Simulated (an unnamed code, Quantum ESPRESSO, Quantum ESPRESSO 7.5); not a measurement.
# The work function of Ir(100), 7 layers, level by level

How much energy does it take to lift an electron out of Ir(100), 7 layers, and how far do the settings matter?

Calculated with Quantum ESPRESSO 7.5; plane-wave DFT, PBE, GBRV ultrasoft pseudopotentials (geometry and cross-check by the unnamed code with PAW datasets; geometry under PBE).

The experiments to compare with:

“Anisotropic work function of elemental crystals” (2019, arxiv:1902.07811) quotes from earlier work for Ir (clean (100) face, which reconstructs): work function (clean (100) face, which reconstructs) 5.96 eV.

Most raw output is cut from this account.

### Step 1. The starting structure

The cell holds 7 atoms: 7 Ir. Cell: a = 2.715 Å, b = 2.715 Å, c = 27.520 Å, α = 90.0°, β = 90.0°, γ = 90.0°. It derives from Ir. Vacuum lies along c.

### Step 2. Relaxation with the unnamed code

The geometry comes first, from a plane-wave PAW code, so that the later runs on this slab share one structure.

input.yaml reads:

```yaml
crystal:
  lattice:
    - [2.7152900398, 0.0, 0.0]
    - [0.0, 2.7152900398, 0.0]
    - [0.0, 0.0, 27.52]
  atoms:
    - { symbol: Ir, position: [0.0, 0.0, 0.2906976744] }
    - { symbol: Ir, position: [0.5, 0.5, 0.3604651163] }
    - { symbol: Ir, position: [0.0, 0.0, 0.4302325581] }
    - { symbol: Ir, position: [0.5, 0.5, 0.5] }
    - { symbol: Ir, position: [0.0, 0.0, 0.5697674419] }
    - { symbol: Ir, position: [0.5, 0.5, 0.6395348837] }
    - { symbol: Ir, position: [0.0, 0.0, 0.7093023256] }
kpoints:
  mp_grid: { grid: [10, 10, 1] }
hamiltonian:
  xc: pbe
scf:
  occupations: { method: fermi_dirac, width: 0.1 }
  convergence: { dr2_threshold: 1.0e-08 }
efield:
  axis: 3
  dipole_correction: true
  ramp_position: 0.97
  ramp_width: 0.04
relax:
  f_tol: 0.01
  constraints: [{ sites: [2, 3, 4] }]
output:
  write_potential: true
  write_density: true
  volumetric_format: npy
```

On the command line:

```bash
$ dft run input.yaml --threads 4 --pin off --max-ram 8192MiB --backend cpu --events-out ev --progress --plain --runs-dir out
```

Elapsed: 54 s, on 4 threads of Arm Neoverse N1, shared host; peak memory 0.7 GiB; 3.5 min of CPU time.

Relaxation path:

```
step  energy less that of the first step (eV)  largest force component (eV/Å)
   1                                   0.0000                          0.9273
   2                                  -0.0121                          0.8315
   3                                  -0.0560                          0.0384
   4                                  -0.0561                          0.0051
```

The atoms that moved most (Å):

| atom | dx | dy | dz | length |
| --- | --- | --- | --- | --- |
| Ir6 | 0.000 | 0.000 | 0.049 | 0.049 |
| Ir2 | 0.000 | 0.000 | -0.049 | 0.049 |
| Ir1 | 0.000 | 0.000 | 0.018 | 0.018 |
| Ir7 | 0.000 | 0.000 | -0.018 | 0.018 |

The relaxation lowers the energy by 8 meV an atom. Held were the atoms numbered 3, 4 and 5; the forces quoted are those on the free ones.

This step gave:

| Item | Value |
| --- | --- |
| free energy | -83544.6306 eV |
| energy at zero smearing | -83544.5072 eV |
| smearing term TS | 0.2469 eV |
| Fermi energy | 9.713 eV |
| symmetry operations | 8 |
| work function of the upper face | 5.584 eV |
| work function of the lower face | 5.584 eV |
| dipole along the normal | -9.34e-7 e·Å |

### Step 3. Ground state

One self-consistent run gives the Fermi level and the density from which pp.x builds the potential.

Level of this step: plane-wave DFT, PBE, GBRV ultrasoft pseudopotentials (Quantum ESPRESSO 7.5).

scf.in reads:

```
&control
  prefix = 'scf'
  outdir = './out'
  pseudo_dir = './pseudo'
  calculation = 'scf'
  tprnfor = .true.
/
&system
  ibrav = 0
  nat = 7
  ntyp = 1
  ecutwfc = 40
  ecutrho = 200
  occupations = 'smearing'
  smearing = 'mv'
  degauss = 0.02
/
&electrons
  conv_thr = 1e-07
  mixing_beta = 0.4
  electron_maxstep = 120
  mixing_mode = 'local-TF'
/
ATOMIC_SPECIES
  Ir  192.2170  ir_pbe_v1.2.uspp.F.UPF
CELL_PARAMETERS angstrom
  2.71529003980000 0.00000000000000 0.00000000000000
  0.00000000000000 2.71529003980000 0.00000000000000
  0.00000000000000 0.00000000000000 27.52000000000000
ATOMIC_POSITIONS crystal
  Ir  0.000000000000 0.000000000000 0.291339789773
  Ir  0.500000000000 0.500000000000 0.358702057317
  Ir  0.000000000000 0.000000000000 0.430232558100
  Ir  0.500000000000 0.500000000000 0.500000000000
  Ir  0.000000000000 0.000000000000 0.569767441900
  Ir  0.500000000000 0.500000000000 0.641297946423
  Ir  0.000000000000 0.000000000000 0.708660218422
K_POINTS automatic
  10 10 1 0 0 0
```

On the command line:

```bash
$ OMP_NUM_THREADS=1 mpirun -n 4 pw.x -nk 4 -in scf.in > scf.out
```

This step gave:

- free energy: -17309.9950 eV
- Fermi energy: 9.268 eV

The run needed 15 iterations to bring the estimated error under 1e-07 Ry; the largest force on any atom, held or free, is 0.42 eV/Å.

### Step 4. Potential by pp.x

plot_num = 11 writes the bare and Hartree potential. It leaves out exchange and correlation, which fade slowly, so it flattens close to the surface.

pot.in reads:

```
&inputpp
  prefix = 'scf'
  outdir = './out'
  filplot = 'pot.dat'
  plot_num = 11
/
```

On the command line:

```bash
$ OMP_NUM_THREADS=1 mpirun -n 4 pp.x -in pot.in > pot.out
```

This step gave:

```
work function of the upper face                                       : 5.589 eV
slope of the potential above                                          : 2.22e-4 eV/Å
upper vacuum line continued to the top atoms, over the Fermi level    : 5.588 eV
work function of the lower face                                       : 5.589 eV
slope of the potential below                                          : -1.55e-4 eV/Å
lower vacuum line continued to the bottom atoms, over the Fermi level : 5.588 eV
```

The potential energy, planar mean oscillates, so the rows of the table below give means over windows of 1.95 Å about each position, cut where the curve ends. Its maxima inside the range that stand out by 2 % of the span (Å: eV): 8.9: -4.83, 10.9: -3.71, 12.8: -4.40, 14.7: -4.40, 16.6: -3.71, 18.6: -4.83. Its minima: 8.0: -22.5, 9.9: -23.0, 11.8: -23.0, 13.8: -23.1, 15.7: -23.0, 17.7: -23.0, 19.5: -22.5.

Electrostatic potential energy of an electron; zero at the Fermi level. The potential energy, planar mean by z; means over each step:

```
z (Å)  potential energy, planar mean (eV)
 0.97                                5.59
 2.92                                5.59
 4.87                                5.55
 6.82                               -1.22
 8.77                               -14.8
10.72                               -13.7
12.67                               -14.3
14.62                               -14.3
16.57                               -13.7
18.52                               -14.9
20.47                               -4.27
22.42                                5.52
24.38                                5.59
26.32                                5.59
```

Electrostatic potential energy in the ca plane at fractional y = 0.000, with atoms of Ir within 0.2 Å of it. With pseudopotentials it is smooth inside the atoms' cores, unlike the true potential.

Ten even steps from '0' (-87 eV) to '9' (6 eV), each cell a mean:
```
05899997200379999850016899997200489999999999
47999998523689999873248999998523689999999999
88999999877899999988789999999877899999999999
99999999989999999999899999999999999999999999
89999999888999999998889999999888999999999999
68999998755789999985468999998655799999999999
16899997300489999851026899997301589999999999
04899996100279999840005899996100379999999999
```
Columns run along c (16.0 Å, from fractional 0.31 to 0.89 of the cell; values clipped at the 3rd and 97th percentile), rows up along a (2.7 Å). Atoms in or near the plane, at fractional coordinates: Ir at (0.43, 0.00), Ir at (0.57, 0.00), Ir at (0.71, 0.00).

The vacuum is flat to 0.2 meV/Å, so its level is well defined. Inside the slab the curve depends on the local part of the pseudopotentials; only the vacuum level has a meaning of its own.

### Step 5. Macroscopic average

average.x takes the planar mean and smooths it over a window of one repeat.

avg.in reads:

```
1
pot.dat
1.0
573
3
3.6282741593
```

On the command line:

```bash
$ OMP_NUM_THREADS=1 average.x < avg.in > avg.out
```

Numbers from this step:

* average.x's running mean inside the slab, on the run's own zero: -4.776 eV
* mean potential by an exact Fourier window inside the slab, on the run's own zero: -4.778 eV

The potential energy (planar mean) oscillates, so the rows of the table below give means over windows of 1.92 Å about each position, cut where the curve ends. Its maxima inside the range that stand out by 2 % of the span (Å: eV): 8.9: -4.83, 10.9: -3.75, 12.8: -4.32, 14.7: -4.32, 16.7: -3.64, 18.6: -4.83. Its minima: 8.1: -22.4, 9.9: -23.0, 11.9: -23.0, 13.8: -23.1, 15.7: -23.0, 17.6: -23.0, 19.5: -22.5.

Electrostatic potential energy of an electron; zero at the Fermi level; window 1.9200 Å. Table of potential energy by z; means over each step:

```csv
z (Å),planar mean (eV),running mean (eV)
0.96,5.59,5.59
2.88,5.59,5.59
4.80,5.56,5.51
6.72,0.215,-1.24
8.64,-14.5,-14.1
10.56,-13.6,-13.8
12.48,-14.2,-14.1
14.40,-14.2,-14.2
16.32,-13.6,-13.8
18.24,-14.7,-14.4
20.16,-8.54,-7.17
22.08,5.42,5.16
24.00,5.59,5.59
25.92,5.59,5.59
```

Where the running mean is not flat inside, average.x's window, rounded to the grid, doesn't match the spacings there.

### Step 6. Valence density

plot_num = 0 writes the valence density.

rho.in reads:

```
&inputpp
  prefix = 'scf'
  outdir = './out'
  filplot = 'rho.dat'
  plot_num = 0
/
```

On the command line:

```bash
$ OMP_NUM_THREADS=1 mpirun -n 4 pp.x -in rho.in > rho.out
```

Numbers from this step:

```
electrons by integration : 105.0 e
```

The valence density, planar mean oscillates, so the rows of the table below give means over windows of 1 Å about each position, cut where the curve ends. Its maxima inside the range that stand out by 2 % of the span (Å: e/Å³): 7.8: 1.50, 8.3: 1.53, 9.6: 1.53, 10.1: 1.52, 11.6: 1.52, 12.0: 1.51, 13.5: 1.52, 14.0: 1.52, 15.5: 1.51, 15.9: 1.52, 17.4: 1.52, 17.9: 1.53, 19.3: 1.53, 19.7: 1.50. Its minima: 8.0: 1.35, 8.9: 0.550, 9.9: 1.37, 10.9: 0.467, 11.8: 1.37, 12.8: 0.500, 13.8: 1.37, 14.7: 0.500, 15.7: 1.37, 16.6: 0.467, 17.7: 1.37, 18.6: 0.550, 19.5: 1.35.

Mean over planes. The valence density, planar mean by z; means over each step:

```
z (Å)  valence density, planar mean (e/Å³)
    4                               7.5e-5
    5                              0.00111
    6                               0.0169
    7                                0.303
    8                                 1.38
    9                                0.812
   10                                 1.35
   11                                0.730
   12                                 1.34
   13                                0.814
   14                                 1.27
   15                                0.881
   16                                 1.19
   17                                0.887
   18                                 1.18
   19                                 1.06
   20                                0.948
   21                               0.0708
   22                              0.00458
   23                               3.0e-4
   24                               2.0e-5
```

Valence density in the ca plane at fractional y = 0.000, with atoms of Ir within 0.2 Å of it. It is the smooth field of the valence electrons, not physical close to the nuclei.

Ten even steps from '0' (-6.02 × 1e0 e/Å³) to '9' (5.83 × 1e0 e/Å³), each cell a mean:
```
97555556888855555579796555556979755555555555
76555555688655555567875555555788655555555555
55555555555555555555555555555555555555555555
55555555555555555555555555555555555555555555
55555555555555555555555555555555555555555555
65555555677655555556765555555676555555555555
96555555899755555569996555556899755555555555
97555556924965555577096555556915855555555555
```
Columns run along c (16.0 Å, from fractional 0.31 to 0.89 of the cell), rows up along a (2.7 Å). Atoms in or near the plane, at fractional coordinates: Ir at (0.43, 0.00), Ir at (0.57, 0.00), Ir at (0.71, 0.00).

The density integrates to 105.000 electrons, as the 105 of the input ask.

### Step 7. Projected density of states

projwfc.x splits the states by atom and orbital; the spilling says how much the atomic basis misses.

pdos.in reads:

```
&projwfc
  prefix = 'scf'
  outdir = './out'
  filpdos = 'pdos'
  Emin = 1.268
  Emax = 13.268
  DeltaE = 0.1
  ngauss = 0
  degauss = 0.01
/
```

On the command line:

```bash
$ OMP_NUM_THREADS=1 mpirun -n 4 projwfc.x -in pdos.in > pdos.out
```

This step gave:

```
spilling of the projection : 9.00e-4
```

Projected DOS an atom over height of the atomic layer and energy from the Fermi level. Columns are the atomic layers from the bottom up.

Values in states/eV, 22 rows by 7 columns, each cell a mean:
```
1.40 1.44 1.33 1.25 1.33 1.44 1.40
1.37 1.38 1.43 1.35 1.43 1.38 1.37
1.33 0.88 0.91 1.12 0.91 0.88 1.33
1.83 1.08 0.72 0.77 0.72 1.08 1.83
1.63 0.89 0.98 0.84 0.98 0.89 1.63
1.73 1.03 1.02 0.97 1.02 1.03 1.73
1.77 0.91 1.34 1.00 1.34 0.91 1.77
1.23 0.73 1.06 1.05 1.06 0.73 1.23
2.03 0.95 0.82 1.14 0.82 0.95 2.03
1.45 1.11 1.11 1.01 1.11 1.11 1.45
1.50 1.64 1.52 1.45 1.52 1.64 1.50
1.12 1.39 1.77 1.65 1.77 1.39 1.12
0.88 1.19 1.55 1.34 1.55 1.19 0.88
0.86 1.05 1.20 1.25 1.20 1.05 0.86
0.83 1.12 1.15 1.05 1.15 1.12 0.83
0.93 1.26 0.91 1.07 0.91 1.26 0.93
0.71 1.28 0.73 0.99 0.73 1.28 0.71
0.94 1.82 1.10 1.20 1.10 1.82 0.94
0.64 1.32 1.18 1.10 1.18 1.32 0.64
0.38 1.06 1.24 1.34 1.24 1.06 0.38
0.19 0.58 0.79 0.86 0.79 0.58 0.19
0.15 0.34 0.46 0.51 0.46 0.34 0.15
```
Columns: height of the atomic layer (Å) from 8.02 to 19.5; rows upwards: energy from the Fermi level (eV) from -8.00 to 1.10.

The atomic orbitals miss 0.1 % of the occupied states; for empty states the projections can miss much more.

### Step 8. Ground state: open boundaries by the effective screening medium

The effective screening medium with bc1 puts vacuum on both sides and removes the images along the normal. The slab must sit about z = 0, symmetry is kept, and the .esm1 file holds the planar potential.

esm.in reads:

```
&control
  prefix = 'esm'
  outdir = './out'
  pseudo_dir = './pseudo'
  calculation = 'scf'
  tprnfor = .true.
/
&system
  ibrav = 0
  nat = 7
  ntyp = 1
  ecutwfc = 40
  ecutrho = 200
  occupations = 'smearing'
  smearing = 'mv'
  degauss = 0.02
  assume_isolated = 'esm'
  esm_bc = 'bc1'
/
&electrons
  conv_thr = 1e-07
  mixing_beta = 0.4
  electron_maxstep = 120
  mixing_mode = 'local-TF'
/
ATOMIC_SPECIES
  Ir  192.2170  ir_pbe_v1.2.uspp.F.UPF
CELL_PARAMETERS angstrom
  2.71529003980000 0.00000000000000 0.00000000000000
  0.00000000000000 2.71529003980000 0.00000000000000
  0.00000000000000 0.00000000000000 27.52000000000000
ATOMIC_POSITIONS crystal
  Ir  0.000000000000 0.000000000000 -0.208660214324
  Ir  0.500000000000 0.500000000000 -0.141297946781
  Ir  0.000000000000 0.000000000000 -0.069767445998
  Ir  0.500000000000 0.500000000000 -0.000000004098
  Ir  0.000000000000 0.000000000000 0.069767437802
  Ir  0.500000000000 0.500000000000 0.141297942325
  Ir  0.000000000000 0.000000000000 0.208660214324
K_POINTS automatic
  10 10 1 0 0 0
```

On the command line:

```bash
$ OMP_NUM_THREADS=1 mpirun -n 4 pw.x -nk 4 -in esm.in > esm.out
```

Read from the output:

```
Fermi energy                                                   : -5.588 eV
vacuum line at the lower end of the cell, over the Fermi level : 5.588 eV
vacuum line at the upper end of the cell, over the Fermi level : 5.589 eV
```

The potential energy, planar mean oscillates, so the rows of the table below give means over windows of 1.95 Å about each position, cut where the curve ends. Its maxima inside the range that stand out by 2 % of the span (Å: eV): -4.8: -4.83, -2.9: -3.71, -0.9: -4.40, 0.9: -4.40, 2.9: -3.71, 4.8: -4.83. Its minima: -5.7: -22.5, -3.9: -23.0, -1.9: -23.0, 0.0: -23.1, 1.9: -23.0, 3.9: -23.0, 5.7: -22.5.

Electrostatic potential energy of an electron; zero at the Fermi level. Table of potential energy, planar mean by z; means over each step:

| z (Å) | potential energy, planar mean (eV) |
| --- | --- |
| -12.79 | 5.59 |
| -10.84 | 5.59 |
| -8.89 | 5.55 |
| -6.94 | -1.23 |
| -4.99 | -14.8 |
| -3.04 | -13.7 |
| -1.09 | -14.3 |
| 0.86 | -14.3 |
| 2.81 | -13.7 |
| 4.76 | -14.9 |
| 6.71 | -4.28 |
| 8.66 | 5.52 |
| 10.61 | 5.59 |
| 12.56 | 5.59 |

The vacuum levels are read from the outermost 0.7 Å of the cell on either side.

The run needed 21 iterations to bring the estimated error under 1e-07 Ry; the largest force on any atom, held or free, is 0.42 eV/Å.

The upper level is 5.589 eV against 5.589 eV from the periodic run.

### Step 9. SCF with pw.x: revPBE, GBRV ultrasoft

The geometry stays; functional or pseudopotentials change.

Level of this step: plane-wave DFT, revPBE, GBRV ultrasoft pseudopotentials made under PBE (Quantum ESPRESSO 7.5). input_dft overrides the functional of the files.

gbrv-revpbe.in reads:

```
&control
  prefix = 'gbrv-revpbe'
  outdir = './out'
  pseudo_dir = './pseudo'
  calculation = 'scf'
  tprnfor = .true.
/
&system
  ibrav = 0
  nat = 7
  ntyp = 1
  ecutwfc = 40
  ecutrho = 200
  input_dft = 'revpbe'
  occupations = 'smearing'
  smearing = 'mv'
  degauss = 0.02
/
&electrons
  conv_thr = 1e-07
  mixing_beta = 0.4
  electron_maxstep = 120
  mixing_mode = 'local-TF'
/
ATOMIC_SPECIES
  Ir  192.2170  ir_pbe_v1.2.uspp.F.UPF
CELL_PARAMETERS angstrom
  2.71529003980000 0.00000000000000 0.00000000000000
  0.00000000000000 2.71529003980000 0.00000000000000
  0.00000000000000 0.00000000000000 27.52000000000000
ATOMIC_POSITIONS crystal
  Ir  0.000000000000 0.000000000000 0.291339789773
  Ir  0.500000000000 0.500000000000 0.358702057317
  Ir  0.000000000000 0.000000000000 0.430232558100
  Ir  0.500000000000 0.500000000000 0.500000000000
  Ir  0.000000000000 0.000000000000 0.569767441900
  Ir  0.500000000000 0.500000000000 0.641297946423
  Ir  0.000000000000 0.000000000000 0.708660218422
K_POINTS automatic
  10 10 1 0 0 0
```

On the command line:

```bash
$ OMP_NUM_THREADS=1 mpirun -n 4 pw.x -nk 4 -in gbrv-revpbe.in > gbrv-revpbe.out
```

Numbers from this step:

- free energy: -17313.4257 eV
- Fermi energy: 9.361 eV

### Step 10. Electrostatic potential

gbrv-revpbe.pot.in reads:

```
&inputpp
  prefix = 'gbrv-revpbe'
  outdir = './out'
  filplot = 'gbrv-revpbe.pot.dat'
  plot_num = 11
/
```

On the command line:

```bash
$ OMP_NUM_THREADS=1 mpirun -n 4 pp.x -in gbrv-revpbe.pot.in > gbrv-revpbe.pot.out
```

Read from the output:

```
work function of the upper face                                       : 5.451 eV
slope of the potential above                                          : 2.42e-4 eV/Å
upper vacuum line continued to the top atoms, over the Fermi level    : 5.450 eV
work function of the lower face                                       : 5.451 eV
slope of the potential below                                          : -1.70e-4 eV/Å
lower vacuum line continued to the bottom atoms, over the Fermi level : 5.450 eV
```

The upper face goes from 5.589 eV (PBE, GBRV) to 5.451 eV, a change of -0.138 eV.

### Step 11. Ground state: PW91, GBRV ultrasoft

Level of this step: plane-wave DFT, PW91, GBRV ultrasoft pseudopotentials made under PBE (Quantum ESPRESSO 7.5). input_dft overrides the functional of the files.

gbrv-pw91.in, as its differences from the input of step 9:

```diff
@@ -1,3 +1,3 @@
 &control
-  prefix = 'gbrv-revpbe'
+  prefix = 'gbrv-pw91'
   outdir = './out'
@@ -13,3 +13,3 @@
   ecutrho = 200
-  input_dft = 'revpbe'
+  input_dft = 'pw91'
   occupations = 'smearing'
```

On the command line:

```bash
$ OMP_NUM_THREADS=1 mpirun -n 4 pw.x -nk 4 -in gbrv-pw91.in > gbrv-pw91.out
```

Read from the output:

| Quantity | Value |
| --- | --- |
| free energy | -17328.9328 eV |
| Fermi energy | 9.223 eV |

### Step 12. Electrostatic potential

gbrv-pw91.pot.in reads:

```
&inputpp
  prefix = 'gbrv-pw91'
  outdir = './out'
  filplot = 'gbrv-pw91.pot.dat'
  plot_num = 11
/
```

On the command line:

```bash
$ OMP_NUM_THREADS=1 mpirun -n 4 pp.x -in gbrv-pw91.pot.in > gbrv-pw91.pot.out
```

Read from the output:

| Item | Value |
| --- | --- |
| work function of the upper face | 5.639 eV |
| slope of the potential above | 1.97e-4 eV/Å |
| upper vacuum line continued to the top atoms, over the Fermi level | 5.638 eV |
| work function of the lower face | 5.639 eV |
| slope of the potential below | -1.37e-4 eV/Å |
| lower vacuum line continued to the bottom atoms, over the Fermi level | 5.639 eV |

The upper face goes from 5.589 eV (PBE, GBRV) to 5.639 eV, a change of +0.050 eV.

(Continued in part 2 of 2.)

[Logs are printed without paths, hosts, clocks, repeated set-up lines and the standing remarks that a program may print on its own settings, such as how far it seeks lower states.]

[Hosts, paths, dates, database ids (printed as entryN), source tags and the programs' standing remarks are cut or masked in the printed files.]

[Maps of the electrostatic potential energy from the unnamed code leave out the sawtooth potential of an applied field or a dipole correction, so their vacuum need not be flat; planar profiles and work functions include it.]
